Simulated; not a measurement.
# Bands by layer and vacuum level of bilayer ZrBrN, part 2 of 3

Aim: the bands that angle-resolved photoemission would see on bilayer ZrBrN, and the vacuum level.

DFT, LDA, plane-wave PAW, default files, scalar-relativistic.

So far, gap on the k-mesh (eV): step 2 (the crystal that the slab is cut from) 1.52.

## Step 4: Bands by layer (continued)

The DOS has structure finer than the step of the table below, so its rows give means over 1 eV, whole bins alone (the curve runs from -28.6 to 5.05 eV). Peaks (eV: height): total -26.6: 26.8, -26.1: 40.4, -14.1: 17.6, -3.7: 21.1; Br 4p -3.7: 5.25, -2.7: 8.13, -1.7: 10.0; N 2p -4.6: 3.72, -3.7: 8.68, -1.1: 5.49, 3.4: 1.74; Zr 4d -12.7: 1.74, -3.7: 6.21, 2.9: 9.91, 3.4: 10.7; N 2s -26.6: 0.897, -12.6: 5.38, -12.2: 6.15.

* holds the states left over by the projection beside any projected weight of its own. Table of DOS by E, zero at the valence-band maximum; means over each step; 7 of 9 lines; values in states/eV/cell:

```
E (eV)   total    Br 4p     N 2p   Zr 4d     N 2s    Zr 5s   Zr 5p*
   -28       0        0        0       0        0        0        0
   -27    5.37   0.0200   0.0869  0.0391    0.199   0.0376        0
   -26    18.6   0.0575    0.390  0.0608   0.0792   0.0510        0
   -25       0        0        0       0        0        0        0
   -24       0        0        0       0        0        0        0
   -23       0        0        0       0        0        0        0
   -22       0        0        0       0        0        0        0
   -21       0        0        0       0        0        0        0
   -20       0        0        0       0        0        0        0
   -19       0        0        0       0        0        0        0
   -18       0        0        0       0        0        0        0
   -17       0        0        0       0        0        0        0
   -16       0        0        0       0        0        0        0
   -15   0.576  0.00312   7.8e-4  0.0157  0.00729   0.0789  0.00260
   -14    7.42   0.0312  0.00825   0.384   0.0474    0.419   0.0360
   -13    3.74  0.00330   0.0114   0.672     2.38    0.364    0.147
   -12    4.26  0.00340   0.0161   0.683     3.02    0.197    0.255
   -11  2.4e-4        0        0  3.3e-5   1.9e-4        0   1.9e-5
   -10       0        0        0       0        0        0        0
    -9       0        0        0       0        0        0        0
    -8       0        0        0       0        0        0        0
    -7       0        0        0       0        0        0        0
    -6       0        0        0       0        0        0        0
    -5    2.21    0.312     1.02   0.644  0.00654    0.182   0.0283
    -4    11.4     3.21     4.35    3.14   0.0550    0.352    0.207
    -3    12.5     5.37     3.76    2.85   0.0512    0.158    0.234
    -2    11.2     7.26     2.34    1.24   0.0715    0.121    0.163
    -1    9.82     4.93     3.89   0.676   0.0480   0.0703    0.191
     0   0.834   0.0925    0.635  0.0719  0.00469  0.00349   0.0255
     1  6.6e-4        0        0  6.5e-4        0        0   7.0e-6
     2   0.414  0.00418   0.0379   0.366   3.6e-4   3.8e-4  0.00530
     3    9.08    0.555    0.936    6.98   0.0678    0.145    0.350
     4    9.85    0.617    0.830    7.75   0.0346    0.210    0.372
```

Sums over each group's atoms; a table of it gives point samples, which can step over narrow peaks. The DOS of the group by E, zero at the valence-band maximum; 7 of 16 lines; values in states/eV:

```
E (eV)  other layers: N 2p  middle: Br 4p  other layers: Zr 4d  layer 1: Br 4p  other layers: Br 4p  other layers: N 2s  layer 3: N 2p
   -28                   0              0                    0               0                    0                   0              0
   -27             0.00157         5.5e-4              0.00185          2.7e-4               2.7e-4              0.0104         5.2e-4
   -26               0.391         0.0469               0.0576          0.0222               0.0222              0.0180          0.130
   -25                   0              0                    0               0                    0                   0              0
   -24                   0              0                    0               0                    0                   0              0
   -23                   0              0                    0               0                    0                   0              0
   -22                   0              0                    0               0                    0                   0              0
   -21                   0              0                    0               0                    0                   0              0
   -20                   0              0                    0               0                    0                   0              0
   -19                   0              0                    0               0                    0                   0              0
   -18                   0              0                    0               0                    0                   0              0
   -17                   0              0                    0               0                    0                   0              0
   -16                   0              0                    0               0                    0                   0              0
   -15              4.9e-5         2.1e-4              0.00130               0                    0              7.0e-4         3.2e-5
   -14             0.00842         0.0276                0.523         0.00987              0.00987              0.0361        0.00273
   -13             0.00856        0.00302                0.372          9.6e-4               9.6e-4                1.67        0.00287
   -12              0.0135        0.00208                0.653          9.0e-4               9.0e-4                3.02        0.00450
   -11                   0              0                    0               0                    0                   0              0
   -10                   0              0                    0               0                    0                   0              0
    -9                   0              0                    0               0                    0                   0              0
    -8                   0              0                    0               0                    0                   0              0
    -7                   0              0                    0               0                    0                   0              0
    -6                   0              0                    0               0                    0                   0              0
    -5               0.244         0.0638                0.161          0.0173               0.0173              6.6e-4         0.0840
    -4                2.37           2.36                 1.89           0.451                0.451              0.0407          0.676
    -3                2.69           2.50                 1.97            1.04                 1.04              0.0320          0.892
    -2                1.62           3.13                0.921            2.10                 2.10              0.0621          0.588
    -1                3.57           3.23                0.560            1.08                 1.08              0.0482           1.28
     0               0.132         0.0124               0.0164         0.00538              0.00538              2.4e-4         0.0438
     1                   0              0                    0               0                    0                   0              0
     2              0.0157         2.2e-4                0.142          1.1e-4               1.1e-4                   0        0.00522
     3               0.828          0.294                 6.77           0.156                0.156              0.0879          0.276
     4               0.404          0.279                 5.31           0.141                0.141              0.0200          0.137
```

Simulated valence spectra by photon energy, shown to 13 eV, since a deeper line would dwarf them at some energies; the 100 % can be that line's tail at the edge; this run's widths, added to any smearing of the DOS itself: Gaussian 0.3 eV, Lorentzian 0.2 eV plus 0.08 an eV of depth. Intensity against binding energy, zero at the valence-band maximum; values in % of the maximum within 13 eV:

```
binding energy (eV)  21.2 eV  60 eV  1486.7 eV  2984.3 eV  8047.8 eV
                 -1     2.22   2.36       2.47       2.51       2.76
                  0     8.59   11.8       6.51       6.38       6.55
                  1     72.1   76.7       65.1       65.0       65.1
                  2     82.7   56.8       88.9       88.4       88.6
                  3     86.7   74.8       75.9       71.2       69.4
                  4     69.8   69.5       53.8       48.7       47.2
                  5     17.8   20.3       13.3       12.1       12.7
                  6     3.71   4.32       4.13       4.13       4.89
                  7     1.74   2.44       2.98       3.18       4.18
                  8     1.03   2.03       2.90       3.21       4.55
                  9    0.694   2.26       3.40       3.83       5.70
                 10    0.500   3.41       4.82       5.37       8.18
                 11    0.378   7.94       9.31       9.84       14.5
                 12        -   27.8       27.1       26.5       36.2
```

Maxima picked by a test of local sharpness, so broad peaks and shoulders can be missing; peaks within 0.45 eV of a curve's cut are left out. Valence peaks, by row:

```
photon energy (eV)  binding energy (eV)  height (% of the maximum within 13 eV)  main shell  its share (%)
              21.2                3.527                                     100       Zr 4d          36.71
              21.2                1.577                                   94.06       Br 4p          65.85
                60                26.23                                   37.55       Zr 4p          91.13
                60                12.43                                   33.33        N 2s          86.53
                60                3.527                                     100        N 2p          83.11
                60                1.127                                   79.69        N 2p          84.29
              1487                26.23                                   188.3       Zr 4p          99.22
              1487                14.13                                   61.88       Br 4s          87.34
              1487                2.627                                   81.19       Br 4p          78.94
              1487                1.627                                     100       Br 4p          88.66
              2984                26.23                                   219.8       Zr 4p          99.34
              2984                14.13                                   88.05       Br 4s          91.81
              2984                2.627                                   78.84       Br 4p           84.4
              2984                1.627                                     100       Br 4p          91.97
              8048                26.23                                   258.5       Zr 4p          99.22
              8048                14.13                                   180.6       Br 4s          95.41
              8048                2.627                                   78.87       Br 4p          84.99
              8048                1.627                                     100       Br 4p           92.6
```

The planar mean, electrostatic potential oscillates, so the rows of the table below give means over windows of 2.09 Å about each position, cut where the curve ends. Its maxima inside the range that stand out by 2 % of the span (Å: eV): 8.8: 1.29, 10.9: -10.5, 12.8: 1.20, 14.9: 4.43, 17.0: 1.20, 18.9: -10.5, 21.0: 1.29. Its minima: 7.9: -5.92, 10.3: -11.7, 11.5: -11.6, 13.7: -6.03, 16.1: -6.03, 18.3: -11.6, 19.5: -11.7, 21.9: -5.92.

From the valence-band maximum. Table of planar mean, electrostatic potential by z; means over each step:

```
z (Å)  planar mean, electrostatic potential (eV)
 1.04                                       6.48
 3.13                                       6.48
 5.22                                       6.45
 7.31                                      0.311
 9.40                                      -4.93
11.49                                      -8.98
13.58                                      -1.88
15.67                                     -0.976
17.77                                      -6.08
19.85                                      -7.63
21.95                                      -1.25
24.03                                       6.31
26.12                                       6.48
28.21                                       6.48
```

The intensity has structure finer than the step of the table below, so its rows give means over 1 eV, whole bins alone (the curve runs from -28.6 to 1.45 eV). Peaks (eV: height): Br K-beta valence -2.1: 100.0; Br K-beta valence, E along x -2.7: 93.2; Br K-beta valence, E along y -1.8: 119; Br K-beta valence, E along z -2.4: 96.6; Br L3-N1 -14.2: 100.0.

Shapes are the site's partial DOS without matrix elements, which overweights lines from ligand s bands. The intensity by emission energy less the core level's binding energy, zero at the valence-band maximum; means over each step; 7 of 10 lines; values in % of the unpolarised maximum:

```
emission energy less the core level's binding energy (eV)  Br K-beta valence  Br K-beta valence, E along x  Br K-beta valence, E along y  Br K-beta valence, E along z  Br L3-N1  Zr L-beta2    N K
                                                      -28              0.574                         0.626                         0.404                         0.691     0.807       0.874  0.841
                                                      -27              0.678                         0.754                         0.443                         0.837      1.01        1.18   1.86
                                                      -26              0.734                         0.822                         0.480                         0.901      1.17        1.28   2.35
                                                      -25              0.720                         0.793                         0.514                         0.852      1.26        1.10   1.28
                                                      -24              0.694                         0.745                         0.552                         0.786      1.42       0.941  0.587
                                                      -23              0.697                         0.731                         0.599                         0.761      1.69       0.900  0.329
                                                      -22              0.729                         0.753                         0.657                         0.777      2.10       0.947  0.220
                                                      -21              0.784                         0.803                         0.726                         0.823      2.73        1.06  0.168
                                                      -20              0.861                         0.878                         0.809                         0.896      3.70        1.26  0.141
                                                      -19              0.960                         0.978                         0.908                         0.995      5.31        1.56  0.129
                                                      -18               1.09                          1.11                          1.03                          1.12      8.23        2.05  0.126
                                                      -17               1.25                          1.28                          1.18                          1.29      14.3        2.91  0.131
                                                      -16               1.46                          1.51                          1.37                          1.52      29.3        4.60  0.148
                                                      -15               1.74                          1.80                          1.61                          1.82      66.8        8.03  0.196
                                                      -14               2.06                          2.13                          1.88                          2.16      93.7        13.1  0.271
                                                      -13               2.40                          2.46                          2.20                          2.53      54.3        18.2  0.371
                                                      -12               2.85                          2.93                          2.63                          2.99      24.9        17.5  0.418
                                                      -11               3.50                          3.61                          3.22                          3.66      12.7        11.0  0.339
                                                      -10               4.46                          4.64                          4.06                          4.67      7.48        7.30  0.394
                                                       -9               5.92                          6.22                          5.31                          6.24      4.93        6.53  0.532
                                                       -8               8.29                          8.82                          7.24                          8.82      3.53        7.63  0.796
                                                       -7               12.5                          13.4                          10.5                          13.4      2.73        11.2   1.38
                                                       -6               20.5                          22.6                          16.5                          22.5      2.36        20.7   3.29
                                                       -5               36.7                          41.3                          28.2                          40.7      2.67        46.6   21.4
                                                       -4               62.5                          70.2                          49.6                          67.7      3.60        86.8   70.3
                                                       -3               87.7                          90.6                          82.4                          90.1      4.09        91.7   69.5
                                                       -2               98.5                          87.4                           114                          93.8      3.25        63.6   48.7
                                                       -1               79.0                          66.1                           100                          70.6      1.95        38.5   69.6
                                                        0               44.3                          38.0                          56.0                          39.0      1.10        18.6   16.7
```

Sums over each group's atoms; left-over states aren't shared out by site. Site centres, by row:

```
       group  element  shell  occupied states  centre of occupied part (eV)  centre up to the window's top (eV)
     layer 1       Br     4s            1.863                        -13.77                              -13.51
     layer 1       Br     4p            5.326                        -2.385                              -2.019
     layer 2       Zr     5s            0.507                        -9.632                              -6.393
     layer 2       Zr     4p            5.737                        -26.23                              -26.23
     layer 2       Zr     4d            2.617                        -4.992                              0.5266
     layer 3        N     2s            1.494                        -12.71                              -12.25
     layer 3        N     2p            4.126                        -3.329                              -2.386
      middle       Br     4s            3.727                        -13.81                              -13.56
      middle       Br     4p            10.63                        -2.525                              -2.158
other layers        N     2s            4.484                        -12.71                              -12.28
other layers        N     2p            12.38                        -3.329                               -2.39
other layers       Zr     5s            1.526                        -9.644                              -6.569
other layers       Zr     4p            17.21                        -26.22                              -26.22
other layers       Zr     4d            7.864                        -4.997                                0.52
other layers       Br     4s            1.863                        -13.77                              -13.51
other layers       Br     4p            5.326                        -2.385                              -2.019
```

The run (SCF, states at listed k-points, fields at the nuclei and DOS, LDA, ZrBrN, 12 atoms, k-mesh 8×6×1, cutoff 420 eV) took 18 s on 4 threads of Intel Xeon Platinum 8488C (Sapphire Rapids), shared host.

(Part 2 of 3 ends here.)

[Logs are printed without paths, hosts, clocks, repeated set-up lines and the standing remarks that a program may print on its own settings, such as how far it seeks lower states.]

[Hosts, paths, dates, database ids (printed as entryN), source tags and the programs' standing remarks are cut or masked in the printed files.]

[Maps of the electrostatic potential energy from the program leave out the sawtooth potential of an applied field or a dipole correction, so their vacuum need not be flat; work functions include it.]
